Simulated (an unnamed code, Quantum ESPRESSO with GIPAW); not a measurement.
# KAlH4: working out the 39K quadrupolar coupling

A plane-wave PAW calculation (PBEsol, the unnamed code) gives this electric field gradient, in 10²¹ V/m² and Cartesian axes, at one K site of KAlH4 (atom 1; KH10; site symmetry m):

```
     -0.4480        0.0000        0.0198
      0.0000        0.4138        0.0000
      0.0198        0.0000        0.0341
```

39K has spin 3/2, Q = 0.0603 barn and |γ|/2π = 1.9893 MHz/T. The cell is the Pnma form of a database entry, atoms relaxed, static and at 0 K. The PAW files were made for PBE.

**Task.** Find C_Q, η_Q and ν_Q, and the shift and width of the central transition under fast MAS at 11.7 T and 18.8 T.

1. The tensor is symmetric and traceless. Its eigenvalues, ordered by size, are V_xx = 0.0349, V_yy = 0.4138 and V_zz = -0.4488.

2. η_Q = (V_xx − V_yy)/V_zz = 0.844.

3. C_Q = eQV_zz/h. One unit of 10²¹ V/m² with one barn gives 24.18 MHz, so C_Q = 24.18 × 0.0603 × −0.4488 = -0.654 MHz. A spectrum shows its size, not its sign.

4. ν_Q = 3C_Q/[2I(2I−1)] = 0.327 MHz in size, and P_Q = |C_Q|√(1 + η²/3) = 0.728 MHz.

5. The resonances lie at ν0 = 23.28 and 37.40 MHz, so ν_Q/ν0 is 0.014 at most and second order holds. The centre of gravity moves by δ_Q = −(3/40)(P_Q/ν0)² F × 10⁶ ppm, with F = [I(I+1) − 3/4]/[I²(2I−1)²] = 0.3333: -24.5 ppm at 11.7 T and -9.47 ppm at 18.8 T.

6. Summing the second-order term over orientations gives a full width of 55.1 ppm (1.3 kHz) and 21.3 ppm (0.80 kHz). In ppm both fall as 1/B²: (11.7/18.8)² = 0.387. The spinning rate must pass the static width for this shape to show cleanly.

Cost of the run (unnamed code, SCF and fields at the nuclei, PBEsol, KAlH4, 24 atoms, k-mesh 3×4×3, cutoff 420 eV): 2.9 s of wall time on 4 threads of Arm Neoverse V1, shared host.

[Banner, clock, file and message-heading lines were taken out of the pw.x and gipaw.x logs.]

[Logs are printed without paths, hosts, clocks, repeated set-up lines and the standing remarks that a program may print on its own settings, such as how far it seeks lower states.]

[Hosts, paths, dates, database ids (printed as entryN), source tags and the programs' standing remarks are cut or masked in the printed files.]

[This study's Quantum ESPRESSO runs used a patched development version (8.0dev).]
